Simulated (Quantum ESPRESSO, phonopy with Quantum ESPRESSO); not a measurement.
# NaI (Fm-3m): a volume series of phonon spectra, part 6 of 9

Wanted: mode Grüneisen parameters of NaI and a free-energy fit over volumes.

Measurements to reproduce:
- volume expansion coefficient 135 1e-6/K near room temperature (given in “Descriptors for thermal expansion in solids”, 2017, arXiv:1701.03966)

Quantum ESPRESSO 7.5; DFT PBE+D3(BJ), scalar-relativistic, plane waves, GBRV ultrasoft pseudopotentials.

So far. Step 6 (Zone-centre response): The Born charges sum to zero within 0.0096 e; the rest is removed before use. Acoustic frequencies in this log differ from zero by the error of the sum rule, which ph.x does not impose. Step 7 (A displaced supercell): At this level the gap is 3.78 eV on the k-mesh of the self-consistent run, which can miss the band edges.

### 9. Phonons, V/V0 1

This step: DFT PBE+D3(BJ), scalar-relativistic, plane waves, GBRV ultrasoft pseudopotentials (phonopy with Quantum ESPRESSO 4.10.0 / 7.5).

Elapsed: 2.6 min, on 8 threads of Arm Neoverse V1, shared host.

Numbers from this step:

```
point group                              : m-3m
highest frequency found                  : 179.9 cm⁻¹
Debye temperature from the second moment : 200 K
lowest frequency on the path             : 0 cm⁻¹
zero-point energy                        : 0.03617 eV/cell
Γ frequencies                            : 0, 0, 0, 128.2, 128.2, 128.2 cm⁻¹ (negative: imaginary)
```

Phonopy, LO-TO term from ph.x's tensors. The phonon branches at the labelled points (cm⁻¹):

| point | branch 1 | branch 2 | branch 3 | branch 4 | branch 5 | branch 6 |
| --- | --- | --- | --- | --- | --- | --- |
| Γ | 0 | 0 | 0 | 128 | 128 | 180 |
| halfway | 30 | 30 | 72 | 136 | 136 | 155 |
| X | 38 | 38 | 59 | 134 | 134 | 141 |
| halfway | 40 | 47 | 58 | 132 | 137 | 141 |
| U | 46 | 54 | 63 | 128 | 143 | 144 |
| jump to K | 46 | 54 | 63 | 128 | 143 | 144 |
| halfway | 34 | 51 | 68 | 118 | 140 | 171 |
| Γ | 0 | 0 | 0 | 128 | 128 | 180 |
| halfway | 40 | 40 | 58 | 126 | 126 | 180 |
| L | 56 | 56 | 83 | 124 | 124 | 180 |
| halfway | 53 | 55 | 74 | 125 | 134 | 163 |
| W | 50 | 50 | 66 | 131 | 141 | 141 |
| halfway | 42 | 53 | 57 | 133 | 137 | 142 |
| X | 38 | 38 | 59 | 134 | 134 | 141 |

The phonon branches as a text plot (rows in cm⁻¹):

```
    176 |****                    ********************
    169 |                     ***                    *
    161 |    *              **                        *
    154 |     **           *                           *
    146 |       **       *****                          **
    139 |     ************    *****                    **********
    131 |*****     ********        ********          ** *********
    124 |                  *     *****     *************
    116 |                   *****
    109 |
    101 |
     94 |
     86 |                                        *
     79 |       **          **                 ** ****
     71 |     **  *        *  ***            **       ***
     64 |    *     **     *                              ****
     56 |            ****** **** **         *   ********    *****
     49 |              ** ****  *          * ***       ****** *
     41 |  **      *******    ** ****       *                ****
     34 |       ***             *        ***
     26 |    ***                 ****
     19 | ***                      ***  ***
     11 | *                          *  *
      4 |*                            **
         Γ           X  U|K            Γ         L        W     X
```

Harmonic. Thermo, by row:

| T (K) | F_vib (meV/atom) | S (J/mol-atom/K) | C_V (J/mol-atom/K) |
| --- | --- | --- | --- |
| 0 | 18.08 | 0 | 0 |
| 50 | 16.2 | 9.926 | 13.96 |
| 100 | 7.73 | 22.17 | 20.78 |
| 150 | -6.19 | 31.07 | 22.9 |
| 200 | -24.11 | 37.79 | 23.75 |
| 250 | -45.13 | 43.14 | 24.16 |
| 300 | -68.66 | 47.57 | 24.4 |
| 350 | -94.32 | 51.34 | 24.54 |
| 400 | -121.8 | 54.63 | 24.63 |
| 450 | -150.9 | 57.53 | 24.69 |
| 500 | -181.4 | 60.13 | 24.74 |
| 550 | -213.2 | 62.49 | 24.77 |
| 600 | -246.1 | 64.65 | 24.8 |
| 650 | -280.1 | 66.64 | 24.82 |
| 700 | -315.1 | 68.48 | 24.84 |
| 750 | -351.1 | 70.19 | 24.85 |
| 800 | -387.9 | 71.8 | 24.86 |
| 850 | -425.5 | 73.3 | 24.87 |
| 900 | -463.8 | 74.72 | 24.88 |
| 950 | -502.9 | 76.07 | 24.88 |
| 1000 | -542.7 | 77.35 | 24.89 |

Phonopy on the run's constants, 15x15x15 mesh, Gaussian sigma 2.0 cm⁻¹. The modes by wavenumber; read off at these points; values in 1/cm⁻¹/cell:

| wavenumber (cm⁻¹) | I | Na |
| --- | --- | --- |
| -5.0 | 8.5e-6 | 0 |
| 0.0 | 1.5e-4 | 2.8e-5 |
| 5.0 | 7.1e-5 | 1.6e-5 |
| 10.0 | 0.00125 | 2.2e-4 |
| 15.0 | 0.00196 | 3.3e-4 |
| 20.0 | 0.00512 | 8.3e-4 |
| 25.0 | 0.00812 | 0.00126 |
| 30.0 | 0.0147 | 0.00217 |
| 35.0 | 0.0271 | 0.00401 |
| 40.0 | 0.0507 | 0.00754 |
| 45.0 | 0.0618 | 0.00805 |
| 50.0 | 0.0766 | 0.00787 |
| 55.0 | 0.110 | 0.00667 |
| 55.8 | 0.111 | 0.00636 |
| 60.0 | 0.0351 | 0.00292 |
| 65.0 | 0.0332 | 0.00257 |
| 70.0 | 0.0525 | 0.00289 |
| 72.6 | 0.0658 | 0.00296 |
| 75.0 | 0.0562 | 0.00203 |
| 80.0 | 0.0142 | 3.5e-4 |
| 85.0 | 7.9e-4 | 7.7e-6 |
| 90.0 | 0 | 0 |
| 95.0 | 0 | 0 |
| 100.0 | 0 | 0 |
| 105.0 | 0 | 0 |
| 110.0 | 0 | 0 |
| 115.0 | 4.4e-5 | 0.00280 |
| 120.0 | 0.00154 | 0.0424 |
| 125.0 | 0.00621 | 0.0867 |
| 130.0 | 0.00959 | 0.0841 |
| 135.0 | 0.0122 | 0.0825 |
| 135.9 | 0.0123 | 0.0812 |
| 140.0 | 0.00964 | 0.0619 |
| 145.0 | 0.00361 | 0.0298 |
| 150.0 | 0.00123 | 0.0213 |
| 155.0 | 8.1e-4 | 0.0220 |
| 160.0 | 7.5e-4 | 0.0271 |
| 165.0 | 6.7e-4 | 0.0227 |
| 170.0 | 9.9e-4 | 0.0246 |
| 175.0 | 0.00153 | 0.0272 |
| 180.0 | 8.7e-4 | 0.0126 |
| 185.0 | 9.2e-6 | 1.3e-4 |
| 190.0 | 0 | 0 |

No LO-TO term. The modes at Γ (shares of kinetic energy by element, %):

| mode | frequency (cm⁻¹) | symmetry | Na % | I % |
| --- | --- | --- | --- | --- |
| 1 | 0.0 | T1u | 15 | 85 |
| 2 | 0.0 | T1u | 15 | 85 |
| 3 | 0.0 | T1u | 15 | 85 |
| 4 | 128.2 | T1u | 85 | 15 |
| 5 | 128.2 | T1u | 85 | 15 |
| 6 | 128.2 | T1u | 85 | 15 |

Displacements in mode 6 (128.2 cm⁻¹), the largest set to 1:
```
Na1  0.00  1.00  0.00
I2   0.00 -0.18  0.00
```

No mode is imaginary beyond numerical noise along the path.

The time given is that of the 2 pw.x runs on displaced cells behind this step, not all of which are shown.

### 10. Ground state at this cell, V/V0 1.02

A tight ground state at this cell gives the energy and pressure of this member.

This step: DFT PBE+D3(BJ), scalar-relativistic, plane waves, GBRV ultrasoft pseudopotentials (Quantum ESPRESSO 7.5).

System of this step: NaI. The structure is cubic, space group Fm-3m (No. 225). Conventional cell: a = 6.407 Å, b = 6.407 Å, c = 6.407 Å, α = 90.00°, β = 90.00°, γ = 90.00°. Na has 6 I at 3.20 Å nearest. Nearest to I lie 6 Na at 3.20 Å. Farther neighbours and most contacts between anions are not listed.

The input, scf.in:

```
&control
   calculation = 'scf'
   prefix = 'x'
   outdir = './tmp'
   pseudo_dir = './pseudo'
   tprnfor = .true.
   tstress = .true.
/
&system
   ibrav = 0
   nat = 2
   ntyp = 2
   ecutwfc = 45.0
   ecutrho = 270.0
   occupations = 'fixed'
   nbnd = 10
   vdw_corr = 'grimme-d3'
   dftd3_version = 4
   dftd3_threebody = .false.
/
&electrons
   conv_thr = 1.0d-12
   mixing_beta = 0.7
   electron_maxstep = 100
/
ATOMIC_SPECIES
 Na     22.9898  Na.upf
 I     126.9045  I.upf
CELL_PARAMETERS angstrom
     0.000000000    3.203629567    3.203629567
     3.203629567    0.000000000    3.203629567
     3.203629567    3.203629567    0.000000000
ATOMIC_POSITIONS crystal
 Na     0.000000000   0.000000000   0.000000000
 I      0.500000000   0.500000000   0.500000000
K_POINTS automatic
 6 6 6 0 0 0
```

Command:

```console
$ OMP_NUM_THREADS=1 mpirun -n 8 pw.x -nk 8 -in scf.in > scf.out
```

The log of the run:

```text
[banner, memory and clock lines left out]
Program PWSCF v.7.5

     Message from routine setup:
     using ibrav=0 with symmetry is DISCOURAGED, use correct ibrav instead

     G-vector sticks info

     bravais-lattice index     =            0
     lattice parameter (alat)  =       8.5616  a.u.
     unit-cell volume          =     443.7654 (a.u.)^3
     number of atoms/cell      =            2
     number of atomic types    =            2
     number of electrons       =        16.00
[...]
atom    2 type  2   force =    -0.00000000   -0.00000000    0.00000000

     Total force =     0.000000     Total SCF correction =     0.000000

     Computing stress (Cartesian axis) and pressure

          total   stress  (Ry/bohr**3)                   (kbar)     P=       -3.59
  -0.00002443  -0.00000000  -0.00000000           -3.59       -0.00       -0.00
  -0.00000000  -0.00002443   0.00000000           -0.00       -3.59        0.00
  -0.00000000  -0.00000000  -0.00002443           -0.00       -0.00       -3.59

     XML data file, charge density, pseudopotentials, collected wavefunctions
[key lines of the parts left out:]
!    total energy              =    -161.22212010 Ry
convergence has been achieved in  11 iterations
```

Run time: 3.5 s. Hardware: 8 MPI ranks; 27 s of CPU time.

At this level the gap is 3.72 eV on the k-mesh of the self-consistent run, which can miss the band edges.

### 11. Ph1.020 field d3hess

The input, d3hess.in:

```
&input
   prefix = 'x'
   outdir = './tmp'
   step = 0.001
/
```

Command:

```console
$ d3hess.x -in d3hess.in > d3hess.out
```

The log of the run:

```text
[banner, memory and clock lines left out]
Program d3hess v.7.5

     ./tmp/x.save/

     IMPORTANT: XC functional enforced from input :
     Exchange-correlation= PBE
                           (   1   4   3   4   0   0   0)
     Any further DFT definition will be discarded
     Please, verify this is what you really want

     G-vector sticks info

     Check: negative core charge=   -0.000002

     Differentiation step:           0.001000000000
     DFT-D3 version:    4
     DFT-D3 threebody: F
     Using a general (and memory consuming) algorithm for any q

[...]
|H(unit cell)| =   1.1383656270968093E-007
[...]
|H(unit cell)| =   1.1383656271185406E-007
     Displacement step:    2   3  -1

 |G(force)| =   8.7051049497911624E-003  supercell gradient
 |G(force)| =   4.9082898388638070E-008  supercell gradient for atoms in the unit cell
 |G(force)| =   4.9082898388638070E-008  unit cell gradient
     Displacement step:    2   3   1

 |G(force)| =   8.7054377386736048E-003  supercell gradient
 |G(force)| =   1.0122153661913089E-007  supercell gradient for atoms in the unit cell
 |G(force)| =   1.0122153661913089E-007  unit cell gradient
 |H(unit cell)| =   1.1383656270940657E-007

     Writing Hessian on file: ./tmp/x.hess
```

It took 1.6 s on 1 thread.

### 12. Zone-centre response

In a polar crystal the Born charges and ε∞ give the long-range dipole term that a finite supercell misses.

The input, ph.in:

```
phonons
&inputph
   prefix = 'x'
   outdir = './tmp'
   fildyn = 'x.dyn'
   tr2_ph = 1.0d-18
   epsil = .true.
/
0.000000000 0.000000000 0.000000000
```

scf.in is that of step 10.

Command:

```console
$ OMP_NUM_THREADS=1 mpirun -n 8 ph.x -nk 8 -in ph.in > ph.out
```

The log of the run:

```text
[banner, memory and clock lines left out]
Program PHONON v.7.5

     ./tmp/x.save/

     IMPORTANT: XC functional enforced from input :
     Exchange-correlation= PBE
                           (   1   4   3   4   0   0   0)
     Any further DFT definition will be discarded
     Please, verify this is what you really want

     G-vector sticks info

     Check: negative core charge=   -0.000002
     Reading collected, re-writing distributed wavefunctions in ./tmp/

     Number and degeneracy of irreps per q-point
       N         xq(1)         xq(2)         xq(3)   N irreps
[...]
freq (    1) =       0.108771 [THz] =       3.628216 [cm-1]
     freq (    2) =       0.108771 [THz] =       3.628216 [cm-1]
     freq (    3) =       0.108771 [THz] =       3.628216 [cm-1]
     freq (    4) =       3.654373 [THz] =     121.896761 [cm-1]
     freq (    5) =       3.654373 [THz] =     121.896761 [cm-1]
     freq (    6) =       3.654373 [THz] =     121.896761 [cm-1]
 **************************************************************************

     Mode symmetry, O_h (m-3m)  point group:

     freq (   1-   3) =          3.6  [cm-1]   --> T_1u G_15  G_4- I
     freq (   4-   6) =        121.9  [cm-1]   --> T_1u G_15  G_4- I
```

Elapsed: 51 s, on 8 MPI ranks.

The Born charges sum to zero within 0.0090 e; the rest is removed before use. Acoustic frequencies in this log differ from zero by the error of the sum rule, which ph.x does not impose.

### 13. A displaced supercell

One atom (for the harmonic constants) or a pair of atoms (for the cubic ones) is moved by a few hundredths of an ångström; the forces on all atoms give a column of force constants. The threshold is tight because the forces are small.

System of this step: NaI. Symmetry: Imm2, No. 44, orthorhombic system. Conventional cell: a = 9.061 Å, b = 12.815 Å, c = 9.061 Å, α = 90.00°, β = 90.00°, γ = 90.00°. Na has 6 I at 3.19 to 3.22 Å nearest. Nearest to Na lie 6 I at 3.20 Å. Na has 6 I at 3.20 Å nearest. I has 6 Na at 3.20 Å nearest. Farther neighbours and most contacts between anions are not listed.

The input, disp-00001.in:

```
&control
   calculation = 'scf'
   prefix = 'x'
   outdir = './tmp'
   pseudo_dir = './pseudo'
   tprnfor = .true.
   disk_io = 'none'
/
&system
   ibrav = 0
   nat = 16
   ntyp = 2
   ecutwfc = 45.0
   ecutrho = 270.0
   occupations = 'fixed'
   nbnd = 66
   vdw_corr = 'grimme-d3'
   dftd3_version = 4
   dftd3_threebody = .false.
/
&electrons
   conv_thr = 1.0d-11
   mixing_beta = 0.7
   electron_maxstep = 100
/
ATOMIC_SPECIES
 Na     22.9898  Na.upf
 I     126.9045  I.upf
CELL_PARAMETERS angstrom
     0.000000000    6.407259133    6.407259133
     6.407259133    0.000000000    6.407259133
     6.407259133    6.407259133    0.000000000
ATOMIC_POSITIONS crystal
 Na     0.002207205   0.000000000   0.000000000
 Na     0.500000000   0.000000000   0.000000000
 Na     0.000000000   0.500000000   0.000000000
 Na     0.500000000   0.500000000   0.000000000
 Na     0.000000000   0.000000000   0.500000000
 Na     0.500000000   0.000000000   0.500000000
 Na     0.000000000   0.500000000   0.500000000
 Na     0.500000000   0.500000000   0.500000000
 I      0.250000000   0.250000000   0.250000000
 I      0.750000000   0.250000000   0.250000000
 I      0.250000000   0.750000000   0.250000000
 I      0.750000000   0.750000000   0.250000000
 I      0.250000000   0.250000000   0.750000000
 I      0.750000000   0.250000000   0.750000000
 I      0.250000000   0.750000000   0.750000000
 I      0.750000000   0.750000000   0.750000000
K_POINTS automatic
 3 3 3 0 0 0
```

Command:

```console
$ OMP_NUM_THREADS=1 mpirun -n 4 pw.x -nk 4 -in disp-00001.in > disp-00001.out
```

The log of the run:

```text
[banner, memory and clock lines left out]
Program PWSCF v.7.5

     Message from routine setup:
     using ibrav=0 with symmetry is DISCOURAGED, use correct ibrav instead

     G-vector sticks info

     bravais-lattice index     =            0
     lattice parameter (alat)  =      17.1232  a.u.
     unit-cell volume          =    3550.1235 (a.u.)^3
     number of atoms/cell      =           16
     number of atomic types    =            2
     number of electrons       =       128.00
[...]
atom    1 type  1   force =    -0.00000000   -0.00078046   -0.00078046
     atom    2 type  1   force =     0.00000000    0.00014790    0.00014790
     atom    3 type  1   force =     0.00013062   -0.00000383    0.00001728
[...]
atom   15 type  2   force =     0.00000171   -0.00000031   -0.00000031
     atom   16 type  2   force =     0.00000015   -0.00000525   -0.00000525

     Total force =     0.001323     Total SCF correction =     0.000000
     Message from routine punch:
     Nothing written, as per user request (disk_io='none')
[key lines of the parts left out:]
!    total energy              =   -1289.77693996 Ry
convergence has been achieved in  11 iterations
```

Wall time 2.3 min (4 MPI ranks).

### 14. Lattice dynamics at this volume, V/V0 1.02

This step: DFT PBE+D3(BJ), scalar-relativistic, plane waves, GBRV ultrasoft pseudopotentials (phonopy with Quantum ESPRESSO 4.10.0 / 7.5).

Run time: 2.5 min. Hardware: 8 threads.

Phonopy, LO-TO term from ph.x's tensors. Phonon branches along the path, in cm⁻¹:

| point | branch 1 | branch 2 | branch 3 | branch 4 | branch 5 | branch 6 |
| --- | --- | --- | --- | --- | --- | --- |
| Γ | 0 | 0 | 0 | 122 | 122 | 175 |
| halfway | 30 | 30 | 70 | 130 | 130 | 151 |
| X | 38 | 38 | 60 | 128 | 128 | 134 |
| halfway | 40 | 47 | 58 | 126 | 130 | 135 |
| U | 45 | 54 | 62 | 122 | 136 | 139 |
| jump to K | 45 | 54 | 62 | 122 | 136 | 139 |
| halfway | 34 | 49 | 66 | 112 | 134 | 167 |
| Γ | 0 | 0 | 0 | 122 | 122 | 175 |
| halfway | 38 | 38 | 57 | 120 | 120 | 176 |
| L | 54 | 54 | 80 | 118 | 118 | 176 |
| halfway | 52 | 54 | 72 | 119 | 128 | 158 |
| W | 50 | 50 | 64 | 126 | 135 | 135 |
| halfway | 42 | 52 | 57 | 127 | 131 | 135 |
| X | 38 | 38 | 60 | 128 | 128 | 134 |

The phonon branches as a text plot (rows in cm⁻¹):

```
    172 |****                    ********************
    165 |                     ***                    *
    157 |    *              **                        *
    150 |     **                                       *
    143 |       **         *                            *
    136 |         ***************                       *********
    128 |  **************        ****                *** ********
    121 |**              ***       **********************
    114 |                   *******
    106 |
     99 |
     92 |
     84 |
     77 |       **          **                 *******
     70 |     **  *        *  **             **       ***
     62 |          ****   *     *                        ****  **
     55 |    *         **** **** **         *   *********  ****
     48 |              ** ****  *          * ***       ****** *
     40 |  **      *******    ** ****       *                ****
     33 |     *****             *        ***
     26 |    *                   ****
     18 | ***                      ***  ***
     11 | *                          *  *
      4 |*                            **
         Γ           X  U|K            Γ         L        W     X
```

No mode is imaginary beyond numerical noise along the path. The highest zone-centre mode (no LO–TO term) moved by -4.9 % for a volume change of +2.0 %.

The time given is that of the 2 pw.x runs on displaced cells behind this step, not all of which are shown.

### 15. Self-consistent run, V/V0 0.98

A tight ground state at this cell gives the energy and pressure of this member.

This step: DFT PBE+D3(BJ), scalar-relativistic, plane waves, GBRV ultrasoft pseudopotentials (Quantum ESPRESSO 7.5).

System of this step: NaI. Symmetry: Fm-3m, No. 225, cubic system. The conventional cell has a = 6.322 Å, b = 6.322 Å, c = 6.322 Å, α = 90.00°, β = 90.00°, γ = 90.00°. Nearest to Na lie 6 I at 3.16 Å. I has 6 Na at 3.16 Å nearest. Farther neighbours and most contacts between anions are not listed.

Edit scf.in of step 12 so:

```diff
@@ -29,5 +29,5 @@
 CELL_PARAMETERS angstrom
-     0.000000000    3.203629567    3.203629567
-     3.203629567    0.000000000    3.203629567
-     3.203629567    3.203629567    0.000000000
+     0.000000000    3.161192390    3.161192390
+     3.161192390    0.000000000    3.161192390
+     3.161192390    3.161192390    0.000000000
 ATOMIC_POSITIONS crystal
```

Command:

```console
$ OMP_NUM_THREADS=1 mpirun -n 8 pw.x -nk 8 -in scf.in > scf.out
```

The log of the run:

```text
[banner, memory and clock lines left out]
Program PWSCF v.7.5

     Message from routine setup:
     using ibrav=0 with symmetry is DISCOURAGED, use correct ibrav instead

     G-vector sticks info

     bravais-lattice index     =            0
     lattice parameter (alat)  =       8.4482  a.u.
     unit-cell volume          =     426.3629 (a.u.)^3
     number of atoms/cell      =            2
     number of atomic types    =            2
     number of electrons       =        16.00
[...]
atom    2 type  2   force =    -0.00000000    0.00000000   -0.00000000

     Total force =     0.000000     Total SCF correction =     0.000000

     Computing stress (Cartesian axis) and pressure

          total   stress  (Ry/bohr**3)                   (kbar)     P=        3.99
   0.00002712  -0.00000000   0.00000000            3.99       -0.00        0.00
  -0.00000000   0.00002712   0.00000000           -0.00        3.99        0.00
   0.00000000   0.00000000   0.00002712            0.00        0.00        3.99

     XML data file, charge density, pseudopotentials, collected wavefunctions
[key lines of the parts left out:]
!    total energy              =    -161.22208876 Ry
convergence has been achieved in  10 iterations
```

It took 3.1 s on 8 MPI ranks; 24 s of CPU time.

The run ends at a pressure of 0.40 GPa.

### 16. Ph0.980 field d3hess

d3hess.in is that of step 11.

Command:

```console
$ d3hess.x -in d3hess.in > d3hess.out
```

The log of the run:

```text
[banner, memory and clock lines left out]
Program d3hess v.7.5

     ./tmp/x.save/

     IMPORTANT: XC functional enforced from input :
     Exchange-correlation= PBE
                           (   1   4   3   4   0   0   0)
     Any further DFT definition will be discarded
     Please, verify this is what you really want

     G-vector sticks info

     Check: negative core charge=   -0.000002

     Differentiation step:           0.001000000000
     DFT-D3 version:    4
     DFT-D3 threebody: F
     Using a general (and memory consuming) algorithm for any q

[...]
|H(unit cell)| =   1.2413890136058493E-007
[...]
|H(unit cell)| =   1.2413890136014344E-007
     Displacement step:    2   3  -1

 |G(force)| =   9.0627893080606897E-003  supercell gradient
 |G(force)| =   6.2071180769464692E-008  supercell gradient for atoms in the unit cell
 |G(force)| =   6.2071180769464692E-008  unit cell gradient
     Displacement step:    2   3   1

 |G(force)| =   9.0631234503479128E-003  supercell gradient
 |G(force)| =   9.1020081667636577E-008  supercell gradient for atoms in the unit cell
 |G(force)| =   9.1020081667636577E-008  unit cell gradient
 |H(unit cell)| =   1.2413890136313211E-007

     Writing Hessian on file: ./tmp/x.hess
```

Elapsed: 1.5 s, on 1 thread.

(Continued in part 7 of 9.)

[Logs are printed without paths, hosts, clocks, repeated set-up lines and the standing remarks that a program may print on its own settings, such as how far it seeks lower states.]

[Hosts, paths, dates, database ids (printed as entryN), source tags and the programs' standing remarks are cut or masked in the printed files.]

[A step with changed settings may run another functional than the one named; its input shows which.]

[Pressures of single members of a volume series are the stress at the run's cutoff; with an incomplete basis they can lie off −dE/dV of the same runs, and they are not shown converged.]
